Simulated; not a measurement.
# Ionisation potential and electron affinity of Te2Mo (layers cut from the bulk crystal)

How far do hybrids and GW move each band edge of Te2Mo (layers cut from the bulk crystal) on an absolute scale?

Program: an electronic-structure code. Level of theory: density functionals and G0W0, plane waves, PAW, Coulomb interaction cut off across the vacuum. Results are calculated unless marked as measured.

This is a report of a sequence of runs, with most program output left out.

### 1. Set-up

The cell holds 6 atoms: 4 Te and 2 Mo. Its edges and angles: a = 3.439 Å, b = 3.439 Å, c = 43.800 Å, α = 90.0°, β = 90.0°, γ = 120.0°. It derives from Te2Mo. Regions: layer 1, 3 atoms (2 Te and 1 Mo); layer 2, 3 atoms (2 Te and 1 Mo). Vacuum lies along c.

The structure was relaxed with PBEsol-D3(BJ). In the band run's own cell and settings the largest force is 0.12 eV/Å. The runs that relaxed it are not among those shown. Spin-orbit coupling is left out unless a step names it. The default PAW set here is soft_2. Its files were made with PBE. The Coulomb interaction is cut off across the vacuum.

### 2. PBEsol, 6×6×1 mesh

Levels along a band path, at the cheap level, show where the edges lie and whether the meshes to come will hold them.

This step: DFT, PBEsol, plane waves, PAW.

input.yaml reads:

```yaml
crystal:
  lattice:
    - [3.4389077306, 0.0, 0.0]
    - [-1.7194538653, 2.978181456, 0.0]
    - [0.0, 0.0, 43.8]
  atoms:
    - { symbol: Te, position: [0.3333333333, 0.6666666667, 0.3824180727] }
    - { symbol: Mo, position: [0.6666666667, 0.3333333333, 0.4238418147] }
    - { symbol: Te, position: [0.3333333333, 0.6666666667, 0.4653490213] }
    - { symbol: Te, position: [0.6666666667, 0.3333333333, 0.5346509787] }
    - { symbol: Mo, position: [0.3333333333, 0.6666666667, 0.5761581853] }
    - { symbol: Te, position: [0.6666666667, 0.3333333333, 0.6175819273] }
  periodic: [true, true, false]
kpoints:
  mp_grid: { grid: [6, 6, 1] }
  band_path:
    path:
      - [0, 0, 0]
      - [0.5, 0, 0]
      - [0.3333333333333, 0.3333333333333, 0]
      - [0, 0, 0]
    npoints: 6
hamiltonian:
  xc: pbesol
scf:
  occupations: { method: fermi_dirac, width: 0.02 }
  n_extra_bands: 6
output:
  eigenvalues: true
  forces: true
  stress: true
```

The run is started by

```sh
dft run input.yaml --threads 32 --pin off --max-ram 129024MiB --backend cuda --events-out ev --progress --plain --runs-dir out --devices 1 --max-vram 157GiB  # rebuilt from the run's record
```

Run time: 1.7 s. Hardware: 1 × NVIDIA GB200 with 32 threads of Arm Neoverse V2, shared host; peak memory 1.2 GiB.

This step gave:

| Property | Result |
| --- | --- |
| filled bands | 46 |
| gap | 0.7385 eV |
| valence top at | Γ |
| conduction bottom at | k = (0.222, 0.222, 0.000) |
| least direct gap | 1.260 eV |
| cell height | 43.8 Å |
| thickness between outer atoms | 10.30 Å |
| ionisation potential (top face) | 4.585 eV |
| electron affinity (top face) | 3.846 eV |

The gap is indirect, with the least direct gap 0.52 eV higher.

### 3. r2SCAN, 6×6×1 mesh

The meta-GGA depends on the orbitals through the kinetic-energy density, which usually opens the gap somewhat.

This step: DFT, r2SCAN, plane waves, PAW.

Changes to input.yaml since step 2:

```diff
@@ -17,11 +17,11 @@
     path:
-      - [0, 0, 0]
-      - [0.5, 0, 0]
-      - [0.3333333333333, 0.3333333333333, 0]
-      - [0, 0, 0]
-    npoints: 6
+      - [0.0, 0.0, 0.0]
+      - [0.5, 0.0, 0.0]
+      - [0.3333333333, 0.3333333333, 0.0]
+      - [0.2222222222, 0.2222222222, 0.0]
+    npoints: 1
 hamiltonian:
-  xc: pbesol
+  xc: r2scan
 scf:
-  occupations: { method: fermi_dirac, width: 0.02 }
+  occupations: { method: fixed }
   n_extra_bands: 6
```

The job ended after 1.8 s (1 × NVIDIA GB200 with 32 threads; peak memory 1.7 GiB).

This step gave:

```
gap                             : 0.8786 eV
valence top at                  : Γ
conduction bottom at            : k = (0.222, 0.222, 0.000)
least direct gap                : 1.354 eV
cell height                     : 43.8 Å
thickness between outer atoms   : 10.30 Å
ionisation potential (top face) : 4.670 eV
electron affinity (top face)    : 3.791 eV
```

The gap stands +0.14 eV against PBEsol.

### 4. HSE06, 6×6×1 mesh

HSE06 mixes in a quarter of exact exchange at short range. Exchange couples all pairs of k points, which makes a full band path dear, so levels are read on the mesh and at chosen points.

This step: DFT, HSE06, plane waves, PAW.

Changes to input.yaml since step 3:

```diff
@@ -23,3 +23,3 @@
 hamiltonian:
-  xc: r2scan
+  xc: hse06
 scf:
@@ -29,3 +29 @@
   eigenvalues: true
-  forces: true
-  stress: true
```

It took 6.9 s on 1 × NVIDIA GB200 with 32 threads; peak memory 2.7 GiB; 51 s of CPU time.

Numbers from this step:

```
gap                             : 1.146 eV
valence top at                  : Γ
conduction bottom at            : k = (0.222, 0.222, 0.000)
least direct gap                : 1.724 eV
ionisation potential (top face) : 4.829 eV
electron affinity (top face)    : 3.683 eV
```

The gap stands +0.41 eV against PBEsol.

### 5. G0W0@PBEsol, 461 bands, 9×9×1 mesh

G0W0 replaces the xc potential by the self-energy, built once from these orbitals. Only a window of levels is corrected, while the sums run over the empty bands that the input names.

This step: G0W0 on PBEsol, plane waves, PAW.

Changes to input.yaml since step 4:

```diff
@@ -14,16 +14,12 @@
 kpoints:
-  mp_grid: { grid: [6, 6, 1] }
-  band_path:
-    path:
-      - [0.0, 0.0, 0.0]
-      - [0.5, 0.0, 0.0]
-      - [0.3333333333, 0.3333333333, 0.0]
-      - [0.2222222222, 0.2222222222, 0.0]
-    npoints: 1
+  mp_grid: { grid: [9, 9, 1] }
 hamiltonian:
-  xc: hse06
+  xc: pbesol
 scf:
   occupations: { method: fixed }
-  n_extra_bands: 6
-output:
-  eigenvalues: true
+gw:
+  n_empty_bands: 415
+  ecut_chi: 55
+  qp_bands: [v2, c2]
+  qp_kpoints: band_edges
+  screening: { model: contour_deformation }
```

Wall time 19 s (1 × NVIDIA GB200 with 32 threads); peak memory 2.9 GiB.

This step gave:

```yaml
bands_summed: 461
plane_waves_in_the_screening_matrix: 413
g0w0_gap_on_the_mesh: 1.118 eV
k_of_the_valence_top: 0, 0, 0
k_of_the_conduction_bottom: 0.2222, 0.2222, 0
starting_gap_on_the_mesh: 0.7371 eV
least_direct_g0w0_gap_on_the_computed_points: 1.684 eV
```

The gap on the mesh goes from 0.74 eV to 1.12 eV, a correction of +0.38 eV. Between the two edge states, bare exchange in place of the xc potential would open the gap by 4.19 eV, and correlation takes back 3.81 eV.

### 6. G0W0@PBEsol, 1064 bands, 9×9×1 mesh

Bands and screening cutoff are moved together, since each hides the error of the other.

Changes to input.yaml since step 5:

```diff
@@ -19,5 +19,6 @@
   occupations: { method: fixed }
+  convergence: { dr2_threshold: 1.0e-10 }
 gw:
-  n_empty_bands: 415
-  ecut_chi: 55
+  n_empty_bands: 1018
+  ecut_chi: 100.0
   qp_bands: [v2, c2]
```

Elapsed: 56 s, on 1 × NVIDIA GB200 with 32 threads; peak memory 5.6 GiB; 3.4 min of CPU time.

This step gave:

- bands summed: 1064
- plane waves in the screening matrix: 1013
- G0W0 gap on the mesh: 1.197 eV
- k of the valence top: 0, 0, 0
- k of the conduction bottom: 0.2222, 0.2222, 0
- starting gap on the mesh: 0.7370 eV
- least direct G0W0 gap on the computed points: 1.681 eV

Against the run with 9×9×1 mesh, 415 empty bands, screening to 55 eV, the gap moves by +0.08 eV.

### 7. Edges on one scale

Energies in eV below the vacuum level of the top face. Times are wall times on 1 × NVIDIA GB200 with 32 threads of Arm Neoverse V2, shared host, good to a factor of about two.

```tsv
level	mesh	ionisation potential	electron affinity	difference	time
PBEsol	6×6×1	4.58	3.85	0.74	1.7 s
r2SCAN	6×6×1	4.67	3.79	0.88	1.8 s
HSE06	6×6×1	4.83	3.68	1.15	6.9 s
G0W0@PBEsol, 461 bands	9×9×1	4.31	3.19	1.12	19 s
G0W0@PBEsol, 1064 bands	9×9×1	4.63	3.43	1.20	56 s
```

### 8. What came out

```
PBEsol                                            : IP 4.58 eV, EA 3.85 eV
r2SCAN                                            : IP 4.67 eV, EA 3.79 eV
HSE06                                             : IP 4.83 eV, EA 3.68 eV
G0W0@PBEsol, 1064 bands (short of the band limit) : IP 4.63 eV, EA 3.43 eV
estimated G0W0 limit                              : IP 4.87 eV, EA 3.62 eV
known limits                                      : not at the basis limit; coarse mesh for a sheet; no spin-orbit coupling
```

From 461 to 1064 bands the ionisation potential grows by +0.32 eV while the gap changes by +0.08 eV. A line in one over the bands estimates limits of 4.87 eV and 3.62 eV. Against PBEsol, G0W0 at that limit moves the valence edge by −0.29 eV and the conduction edge by +0.23 eV. Absolute G0W0 levels, the valence edge above all, usually converge more slowly with bands than the gap, and all values hold for this one mesh. The mesh in the plane is coarse for a sheet; gap and any exciton binding can still move on denser ones. The many-body steps are scalar-relativistic: spin-orbit coupling is not in them.

[Paths, hosts, dates, memory and timing lines, banners, echoed tables and standing remarks are left out of the program output.]

[Logs are printed without paths, hosts, clocks, repeated set-up lines and the standing remarks that a program may print on its own settings, such as how far it seeks lower states.]

[Runs of the session that timed out or met a known fault of the program may be left out.]

[Cells called generated may have been cut or substituted from an entry of the Crystallography Open Database or the Materials Project.]

[Hosts, paths, dates, database ids (printed as entryN), source tags and the programs' standing remarks are cut or masked in the printed files.]
